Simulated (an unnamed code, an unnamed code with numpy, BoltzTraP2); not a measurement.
# Carriers in K2Te, part 2 of 3

Wanted: the gap, valleys, effective masses and constant-relaxation-time transport of K2Te.

unnamed code; DFT LDA, scalar-relativistic, plane waves, PAW.

So far, gap on the ground-state mesh (eV): step 2 (a first look on a coarse mesh) 1.96; step 3 (relaxation) 2.14; step 5 (tight relaxation) 2.15; step 6 (bands over the whole zone) 2.14. The relaxed cell has a = 7.927 Å (conventional setting).

The database entry behind the starting cell differs from later determinations by our own check (0.1 to 0.3 % short, probably kX units), so it need not match the best structure at ambient conditions.

### 7. Search between mesh points

An extremum need not lie on a mesh point. Small steps around each candidate give slope and curvature, and a Newton step moves towards the true extremum.

input.yaml reads:

```yaml
crystal:
  lattice:
    - [0.0, 3.9633881893, 3.9633881893]
    - [3.9633881893, 0.0, 3.9633881893]
    - [3.9633881893, 3.9633881893, 0.0]
  atoms:
    - { symbol: K, position: [0.25, 0.25, 0.25] }
    - { symbol: K, position: [0.75, 0.75, 0.75] }
    - { symbol: Te, position: [0.0, 0.0, 0.0] }
kpoints:
  mp_grid: { grid: [6, 6, 6] }
hamiltonian:
  xc: lda
scf:
  occupations: { method: gaussian, width: 0.01 }
  n_extra_bands: 9
output:
  eigenvalues: true
  eigenstates:
    kpoints:
      - [0.0, 0.333333333, -0.333333333]
      - [0.0, 0.369417725, -0.297248942]
      - [0.036084392, 0.333333333, -0.297248942]
      - [0.036084392, 0.369417725, -0.333333333]
      - [0.025515518, 0.358848851, -0.282302297]
      - [-0.025515518, 0.358848851, -0.333333333]
      - [0.025515518, 0.38436437, -0.307817815]
      - [-0.025515518, 0.333333333, -0.307817815]
      - [0.051031036, 0.358848851, -0.307817815]
      - [0.0, 0.307817815, -0.307817815]
      - [0.0, 0.297248942, -0.369417725]
      - [-0.036084392, 0.333333333, -0.369417725]
      - [-0.036084392, 0.297248942, -0.333333333]
      - [-0.025515518, 0.307817815, -0.38436437]
      - [0.025515518, 0.307817815, -0.333333333]
      - [-0.025515518, 0.282302297, -0.358848851]
      - [0.025515518, 0.333333333, -0.358848851]
      - [-0.051031036, 0.307817815, -0.358848851]
      - [0.0, 0.358848851, -0.358848851]
checkpoint:
  read: start.run
  write: ck
  compress: false
  write_wavefunctions: false
  write_every: 100000
```

Run with:

```
$ dft run input.yaml --threads 2 --pin off --max-ram 5120MiB --backend cpu --events-out ev --progress --plain --runs-dir out
```

Numbers of over 12 decimals in the logs are rounded to 6 here.

What it wrote:

```text
[...]
Crystal: 3 atoms, lattice volume = 124.517 Å³
Basis set: ecut = 420 eV, 2421 PW (Γ)
Bands: 26, of which v1, the nominal top of the filled ones, is band 17 counted from 1 (16 counted from 0)
Symmetry: 48 space group operations
[...]
k-points: 16 of 216
[...]
SCF iter   2: F=-9822.830081 eV  HF=-9822.830081 eV  |F-HF|=4.69e-10  |Δ(HF+E_count)|=   1.34e-8  Δρ=5.62e-7  dr2=6.00e-10  ethr=1.94e-12  ⟨swp⟩=6.3  Hψ=1849  notcnv=0
SCF 1 converged in 2 iterations: F = -9822.830081 eV  dr2 = 6.00e-10
[...]
SCF converged after 2 iterations
Free energy (F): -9822.830081 eV
[...]
Internal energy: -9822.830081 eV  (E = F + TS)
E sigma→0 (E₀):  -9822.830081 eV
Fermi energy:    3.911924 eV
[...]
--- Band table (eV; the first three rows and the last of 16) ---
  k-point 0: bands = [... 13 lower, -5.8566, 2.7368, 2.7368, 2.7368, 4.9844, 7.7073, 7.7073, 9.5645, ... 5 higher]
  k-point 1: bands = [... 13 lower, -5.8098, 2.4673, 2.7601, 2.7601, 5.5685, 7.7018, 7.7018, 9.1613, ... 5 higher]
  k-point 2: bands = [... 13 lower, -5.7179, 2.1396, 2.8062, 2.8062, 6.4878, 7.7501, 7.7501, 8.0905, ... 5 higher]
  k-point 15: bands = [... 13 lower, -5.6209, 2.1327, 2.5761, 2.8088, 6.0377, 7.5035, 8.3935, 8.7351, ... 5 higher]
```

The job ended after 1.1 s (2 threads of Intel Xeon 6975P-C (Granite Rapids), shared host; peak memory 0.42 GiB; 2.1 s of CPU time).

### 8. Locating the extrema

input.yaml, the sections that differ from step 7:

```yaml
output:
  eigenvalues: true
  eigenstates:
    kpoints:
      - [0.0, 0.340859485, -0.340859485]
      - [0.0, 0.352887615, -0.328831354]
      - [0.012028131, 0.340859485, -0.328831354]
      - [0.012028131, 0.352887615, -0.340859485]
      - [0.008505173, 0.349364658, -0.323849139]
      - [-0.008505173, 0.349364658, -0.340859485]
      - [0.008505173, 0.35786983, -0.332354312]
      - [-0.008505173, 0.340859485, -0.332354312]
      - [0.017010345, 0.349364658, -0.332354312]
      - [0.0, 0.332354312, -0.332354312]
      - [0.0, 0.328831354, -0.352887615]
      - [-0.012028131, 0.340859485, -0.352887615]
      - [-0.012028131, 0.328831354, -0.340859485]
      - [-0.008505173, 0.332354312, -0.35786983]
      - [0.008505173, 0.332354312, -0.340859485]
      - [-0.008505173, 0.323849139, -0.349364658]
      - [0.008505173, 0.340859485, -0.349364658]
      - [-0.017010345, 0.332354312, -0.349364658]
      - [0.0, 0.349364658, -0.349364658]
# crystal, kpoints, hamiltonian, scf, checkpoint: as in step 7
```

What it wrote:

```text
[...]
Crystal: 3 atoms, lattice volume = 124.517 Å³
Basis set: ecut = 420 eV, 2421 PW (Γ)
Bands: 26, of which v1, the nominal top of the filled ones, is band 17 counted from 1 (16 counted from 0)
Symmetry: 48 space group operations
[...]
k-points: 16 of 216
[...]
--- Band table (eV; the first three rows and the last of 16) ---
  k-point 0: bands = [... 13 lower, -5.8566, 2.7368, 2.7368, 2.7368, 4.9844, 7.7073, 7.7073, 9.5645, ... 5 higher]
  k-point 1: bands = [... 13 lower, -5.8098, 2.4673, 2.7601, 2.7601, 5.5685, 7.7018, 7.7018, 9.1613, ... 5 higher]
  k-point 2: bands = [... 13 lower, -5.7179, 2.1396, 2.8062, 2.8062, 6.4878, 7.7501, 7.7501, 8.0905, ... 5 higher]
  k-point 15: bands = [... 13 lower, -5.6209, 2.1327, 2.5761, 2.8088, 6.0377, 7.5035, 8.3935, 8.7351, ... 5 higher]
[key lines of the parts left out:]
SCF converged after 2 iterations
Free energy (F): -9822.830081 eV
Fermi energy:    3.911924 eV
```

Wall time 1.2 s (2 threads); peak memory 0.38 GiB.

### 9. Curvature at the band edges

The curvature is taken from levels at small steps around each extremum, in 13 directions and at two step lengths.

input.yaml, the sections that differ from step 8:

```yaml
output:
  eigenvalues: true
  eigenstates:
    kpoints:
      - [0.0, 0.0, 0.0]
      - [0.0, 0.005046343, 0.005046343]
      - [0.005046343, 0.0, 0.005046343]
      - [0.005046343, 0.005046343, 0.0]
      - [0.003568303, 0.003568303, 0.007136606]
      - [-0.003568303, 0.003568303, 0.0]
      - [0.003568303, 0.007136606, 0.003568303]
      - [-0.003568303, 0.0, 0.003568303]
      [... 151 more points cut here ...]
# crystal, kpoints, hamiltonian, scf, checkpoint: as in step 8
```

What it wrote:

```text
[...]
Crystal: 3 atoms, lattice volume = 124.517 Å³
Basis set: ecut = 420 eV, 2421 PW (Γ)
Bands: 26, of which v1, the nominal top of the filled ones, is band 17 counted from 1 (16 counted from 0)
Symmetry: 48 space group operations
[...]
k-points: 16 of 216
[...]
SCF iter   2: F=-9822.830081 eV  HF=-9822.830081 eV  |F-HF|=4.69e-10  |Δ(HF+E_count)|=   1.34e-8  Δρ=5.62e-7  dr2=6.00e-10  ethr=1.94e-12  ⟨swp⟩=6.3  Hψ=1849  notcnv=0
SCF 1 converged in 2 iterations: F = -9822.830081 eV  dr2 = 6.00e-10
[...]
SCF converged after 2 iterations
Free energy (F): -9822.830081 eV
[...]
Internal energy: -9822.830081 eV  (E = F + TS)
E sigma→0 (E₀):  -9822.830081 eV
Fermi energy:    3.911924 eV
[...]
--- Band table (eV; the first three rows and the last of 16) ---
  k-point 0: bands = [... 13 lower, -5.8566, 2.7368, 2.7368, 2.7368, 4.9844, 7.7073, 7.7073, 9.5645, ... 5 higher]
  k-point 1: bands = [... 13 lower, -5.8098, 2.4673, 2.7601, 2.7601, 5.5685, 7.7018, 7.7018, 9.1613, ... 5 higher]
  k-point 2: bands = [... 13 lower, -5.7179, 2.1396, 2.8062, 2.8062, 6.4878, 7.7501, 7.7501, 8.0905, ... 5 higher]
  k-point 15: bands = [... 13 lower, -5.6209, 2.1327, 2.5761, 2.8088, 6.0377, 7.5035, 8.3935, 8.7351, ... 5 higher]
```

Run time: 4.4 s. Hardware: 2 threads; peak memory 0.54 GiB; 8.5 s of CPU time.

This step gave:

```yaml
gap: 2.145 eV
least_direct_gap_at_the_extrema: 2.248 eV
```

Principal masses from central differences at 0.008 and 0.03 1/Å; none where several bands meet, where no mass tensor could be fitted or where the gap at the point is too small for a parabola. Band extrema:

| band | point | k1 | k2 | k3 | valleys in the zone | degeneracy | E - E_VBM (eV) | direct gap there (eV) | m1 (m_e) | m2 (m_e) | m3 (m_e) | DOS mass of one valley (m_e) | conductivity mass (m_e) | non-parabolicity (1/eV) |
| --- | --- | --- | --- | --- | --- | --- | --- | --- | --- | --- | --- | --- | --- | --- |
| conduction | Γ | 0 | 0 | 0 | 1 | 1 | 2.145 | 2.248 | 0.279 | 0.279 | 0.279 | 0.279 | 0.279 | - |
| conduction | X | 0 | -0.5 | -0.5 | 3 | 1 | 2.98 | 2.987 | 0.651 | 0.933 | 0.933 | 0.827 | 0.815 | - |
| valence | Γ-K 0.92 | 0 | 0.3438 | -0.3438 | 12 | 1 | 0 | 3.427 | 3.04 | 18.1 | 22.8 | 10.8 | 7.01 | - |

Cartesian directions of the cell. Directional masses, by row:

| band | point | branch from the edge | offset from the edge (eV) | m along 100 (m_e) | m along 010 (m_e) | m along 001 (m_e) | m along 110 (m_e) | m along 101 (m_e) | m along 011 (m_e) | m along 111 (m_e) |
| --- | --- | --- | --- | --- | --- | --- | --- | --- | --- | --- |
| conduction | Γ | 1 | 0 | 0.279 | 0.279 | 0.279 | 0.279 | 0.279 | 0.279 | 0.279 |
| conduction | X | 1 | 0 | 0.652 | 0.934 | 0.934 | 0.767 | 0.767 | 0.932 | 0.815 |
| valence | Γ-K 0.92 | 1 | 0 | 22.8 | 5.19 | 5.19 | 8.47 | 8.47 | 3.04 | 4.28 |

The band alignment (eV, zero at the valence-band maximum):

|  | energy (eV) |
| --- | --- |
| conduction Γ | 2.15 |
| conduction X | 2.98 |
| valence Γ-K 0.92 | 0.00 |

The refined gap is 2.145 eV, within a few meV of the value on the ground-state mesh. Spin–orbit coupling is left out, and with these heavy atoms it can move the edges and change the masses.

### 10. Transport from the interpolated bands

Boltzmann transport with one relaxation time: doping only moves the chemical potential, and τ drops out of the Seebeck and Hall coefficients.

This step: DFT LDA, scalar-relativistic, plane waves, PAW (unnamed code with numpy post-processing).

This step gave:

```yaml
hole_density_of_states_mass_at_300_k: 46.4 m_e, all valleys
electron_density_of_states_mass_at_300_k: 0.283 m_e, all valleys; rough where light
gap_used: 2.145 eV
```

Rigid bands, constant relaxation time; rows that the mesh does not resolve are left out; x, y and z agree. Transport, by row, the first 40 of 47 rows:

| T (K) | doping (cm^-3, + holes) | mu - E_VBM (eV) | S x (uV/K) | sigma/tau x (1/(Ω m s)) | kappa_e/tau x (W/(m K s)) | S² sigma/tau x (W/(m K² s)) | R_H, B along z (cm³/C) | Lorenz number (1e-8 V²/K²) | conductivity mass (m_e) | minority/majority carriers | mean S with tau ~ 1/DOS (uV/K) |
| --- | --- | --- | --- | --- | --- | --- | --- | --- | --- | --- | --- |
| 300 | -1.00e21 | 3.026 | -23.7 | 5.41e19 | 4.13e14 | 3.03e10 | -0.0064 | 2.55 | 0.521 | 1.20e-50 | 57.1 |
| 300 | -3.00e20 | 2.643 | -20.8 | 2.23e19 | 1.61e14 | 9.67e9 | -0.0208 | 2.41 | 0.379 | 1.10e-43 | -9 |
| 300 | -1.00e20 | 2.401 | -41.2 | 8.54e18 | 6.04e13 | 1.45e10 | -0.0625 | 2.36 | 0.33 | 3.70e-39 | -20 |
| 300 | -3.00e19 | 2.261 | -85.3 | 2.77e18 | 1.82e13 | 2.01e10 | -0.208 | 2.19 | 0.305 | 2.80e-36 | -54.2 |
| 300 | -1.00e19 | 2.193 | -151.1 | 9.51e17 | 5.76e12 | 2.17e10 | -0.624 | 2.02 | 0.296 | 1.20e-34 | -108.7 |
| 300 | -3.00e18 | 2.146 | -241.3 | 2.89e17 | 1.66e12 | 1.68e10 | -2.08 | 1.92 | 0.293 | 2.40e-33 | -194.1 |
| 300 | -1.00e18 | 2.113 | -331.6 | 9.68e16 | 5.45e11 | 1.06e10 | -6.25 | 1.88 | 0.291 | 2.50e-32 | -282.7 |
| 300 | -1.00e17 | 2.051 | -528.1 | 9.70e15 | 5.40e10 | 2.70e9 | -62.5 | 1.86 | 0.291 | 2.80e-30 | -478.2 |
| 300 | 1.00e17 | 0.2916 | 1132 | 1.55e14 | 6.85e8 | 1.99e8 | 277 | 1.47 | 18.2 | 2.80e-30 | - |
| 300 | 1.00e18 | 0.2321 | 933.6 | 1.55e15 | 6.85e9 | 1.35e9 | 27.7 | 1.47 | 18.2 | 2.80e-32 | 1017 |
| 300 | 3.00e18 | 0.2037 | 838.9 | 4.65e15 | 2.06e10 | 3.27e9 | 9.23 | 1.47 | 18.2 | 3.10e-33 | 922.1 |
| 300 | 1.00e19 | 0.1726 | 735.2 | 1.55e16 | 6.85e10 | 8.38e9 | 2.77 | 1.47 | 18.2 | 2.80e-34 | 818.3 |
| 300 | 3.00e19 | 0.1441 | 640.5 | 4.65e16 | 2.06e11 | 1.91e10 | 0.924 | 1.47 | 18.2 | 3.10e-35 | 723.7 |
| 300 | 1.00e20 | 0.1129 | 536.7 | 1.55e17 | 6.87e11 | 4.47e10 | 0.278 | 1.48 | 18.2 | 2.80e-36 | 619.9 |
| 300 | 3.00e20 | 0.0841 | 442.1 | 4.65e17 | 2.07e12 | 9.08e10 | 0.0931 | 1.48 | 18.2 | 3.00e-37 | 525.1 |
| 300 | 1.00e21 | 0.0517 | 338.4 | 1.55e18 | 6.99e12 | 1.77e11 | 0.0285 | 1.5 | 18.2 | 2.60e-38 | 420.8 |
| 600 | -1.00e21 | 3.002 | -42.8 | 5.31e19 | 8.55e14 | 9.73e10 | -0.0065 | 2.68 | 0.531 | 7.50e-25 | 59.8 |
| 600 | -3.00e20 | 2.636 | -42.1 | 2.21e19 | 3.13e14 | 3.91e10 | -0.0209 | 2.36 | 0.383 | 2.90e-21 | -16.5 |
| 600 | -1.00e20 | 2.392 | -80.2 | 8.40e18 | 1.11e14 | 5.40e10 | -0.0626 | 2.2 | 0.336 | 1.00e-18 | -43.2 |
| 600 | -3.00e19 | 2.241 | -149.3 | 2.69e18 | 3.24e13 | 5.99e10 | -0.208 | 2.01 | 0.314 | 6.10e-17 | -104 |
| 600 | -1.00e19 | 2.155 | -230.8 | 9.18e17 | 1.05e13 | 4.89e10 | -0.625 | 1.9 | 0.307 | 9.70e-16 | -180.4 |
| 600 | -3.00e18 | 2.082 | -329.4 | 2.78e17 | 3.09e12 | 3.02e10 | -2.08 | 1.86 | 0.304 | 1.30e-14 | -276.7 |
| 600 | -1.00e18 | 2.022 | -422.6 | 9.28e16 | 1.03e12 | 1.66e10 | -6.25 | 1.84 | 0.303 | 1.30e-13 | -369.1 |
| 600 | -1.00e17 | 1.902 | -620.3 | 9.30e15 | 1.02e11 | 3.58e9 | -62.5 | 1.84 | 0.303 | 1.30e-11 | -566.5 |
| 600 | 1.00e17 | 0.6058 | 1166 | 1.82e14 | 1.25e9 | 2.47e8 | 228 | 1.14 | 15.5 | 1.30e-11 | - |
| 600 | 1.00e18 | 0.4867 | 967.3 | 1.82e15 | 1.25e10 | 1.70e9 | 22.8 | 1.14 | 15.5 | 1.30e-13 | 1038 |
| 600 | 3.00e18 | 0.4299 | 872.7 | 5.46e15 | 3.74e10 | 4.15e9 | 7.59 | 1.14 | 15.5 | 1.50e-14 | 943.6 |
| 600 | 1.00e19 | 0.3676 | 768.9 | 1.82e16 | 1.25e11 | 1.08e10 | 2.28 | 1.14 | 15.5 | 1.30e-15 | 839.9 |
| 600 | 3.00e19 | 0.3108 | 674.2 | 5.46e16 | 3.74e11 | 2.48e10 | 0.759 | 1.14 | 15.5 | 1.50e-16 | 745.1 |
| 600 | 1.00e20 | 0.2483 | 570.4 | 1.82e17 | 1.25e12 | 5.92e10 | 0.228 | 1.14 | 15.5 | 1.30e-17 | 641.3 |
| 600 | 3.00e20 | 0.191 | 475.5 | 5.47e17 | 3.76e12 | 1.24e11 | 0.0757 | 1.15 | 15.5 | 1.40e-18 | 546.2 |
| 600 | 1.00e21 | 0.1268 | 370.9 | 1.83e18 | 1.27e13 | 2.52e11 | 0.0226 | 1.15 | 15.4 | 1.20e-19 | 440.9 |
| 900 | -3.00e20 | 2.623 | -64.9 | 2.16e19 | 4.61e14 | 9.12e10 | -0.021 | 2.37 | 0.391 | 1.00e-13 | -23 |
| 900 | -1.00e20 | 2.375 | -114.4 | 8.19e18 | 1.55e14 | 1.07e11 | -0.0628 | 2.1 | 0.344 | 7.60e-12 | -67.2 |
| 900 | -3.00e19 | 2.208 | -195.4 | 2.60e18 | 4.53e13 | 9.93e10 | -0.209 | 1.94 | 0.325 | 2.20e-10 | -142.7 |
| 900 | -1.00e19 | 2.099 | -282.3 | 8.84e17 | 1.49e13 | 7.04e10 | -0.627 | 1.87 | 0.319 | 2.60e-9 | -226.9 |
| 900 | -3.00e18 | 1.997 | -383.1 | 2.67e17 | 4.42e12 | 3.92e10 | -2.09 | 1.84 | 0.317 | 3.30e-8 | -326.7 |
| 900 | -1.00e18 | 1.91 | -476.9 | 8.92e16 | 1.47e12 | 2.03e10 | -6.27 | 1.83 | 0.316 | 3.00e-7 | -420.1 |
| 900 | -1.00e17 | 1.73 | -675 | 8.92e15 | 1.47e11 | 4.07e9 | -62.7 | 1.83 | 0.316 | 3.10e-5 | -618 |
| 900 | 1.00e17 | 0.9245 | 1166 | 2.00e14 | 3.46e9 | 2.73e8 | 158 | 1.92 | 14.1 | 3.10e-5 | - |

Mean of the diagonal. Seebeck coefficient against p-type doping:

| p-type doping (cm^-3) | 300 K (μV/K) | 600 K (μV/K) | 900 K (μV/K) |
| --- | --- | --- | --- |
| 1.0e17 | 1132 | 1166 | 1166 |
| 1.0e18 | 934 | 967 | 972 |
| 3.0e18 | 839 | 873 | 877 |
| 1.0e19 | 735 | 769 | 773 |
| 3.0e19 | 640 | 674 | 679 |
| 1.0e20 | 537 | 570 | 575 |
| 3.0e20 | 442 | 476 | 480 |
| 1.0e21 | 338 | 371 | 375 |

The density of states has structure finer than the step of the table below, so its rows give means over 0.1 eV, whole bins alone (the curve runs from -1.5 to 3.64 eV). Peaks (eV: height): -0.72: 9.88, -0.02: 54.8.

The density of states by energy, zero at the valence-band maximum; means over each step:

| energy (eV) | density of states (states/eV/cell) |
| --- | --- |
| -1.0 | 0 |
| -0.9 | 0.497 |
| -0.8 | 3.28 |
| -0.7 | 8.70 |
| -0.6 | 5.27 |
| -0.5 | 1.61 |
| -0.4 | 2.61 |
| -0.3 | 3.46 |
| -0.2 | 4.86 |
| -0.1 | 11.3 |
| 0.0 | 18.5 |
| 0.1 | 0 |
| 0.2 | 0 |
| 0.3 | 0 |
| 0.4 | 0 |
| 0.5 | 0 |
| 0.6 | 0 |
| 0.7 | 0 |
| 0.8 | 0 |
| 0.9 | 0 |
| 1.0 | 0 |
| 1.1 | 0 |
| 1.2 | 0 |
| 1.3 | 0 |
| 1.4 | 0 |
| 1.5 | 0 |
| 1.6 | 0 |
| 1.7 | 0 |
| 1.8 | 0 |
| 1.9 | 0 |
| 2.0 | 0 |
| 2.1 | 9.0e-4 |
| 2.2 | 0.0300 |
| 2.3 | 0.0538 |
| 2.4 | 0.0778 |
| 2.5 | 0.0986 |
| 2.6 | 0.119 |
| 2.7 | 0.145 |
| 2.8 | 0.168 |
| 2.9 | 0.192 |
| 3.0 | 0.473 |
| 3.1 | 1.01 |
| 3.2 | 1.48 |
| 3.3 | 2.17 |
| 3.4 | 2.40 |
| 3.5 | 2.50 |

Settings: bands on 12×12×12 points, 491 star functions (5 a point), sums on 77×77×77; no shift of the gap.

The thermal density-of-states mass of electrons, 0.28 mₑ, agrees with 0.28 mₑ from the curvature and the valley count.

(Part 2 of 3 ends here.)

[Launcher and loader lines and one remark on files are left out of these logs.]

[Logs are printed without paths, hosts, clocks, repeated set-up lines and the standing remarks that a program may print on its own settings, such as how far it seeks lower states.]

[Hosts, paths, dates, database ids (printed as entryN), source tags and the programs' standing remarks are cut or masked in the printed files.]
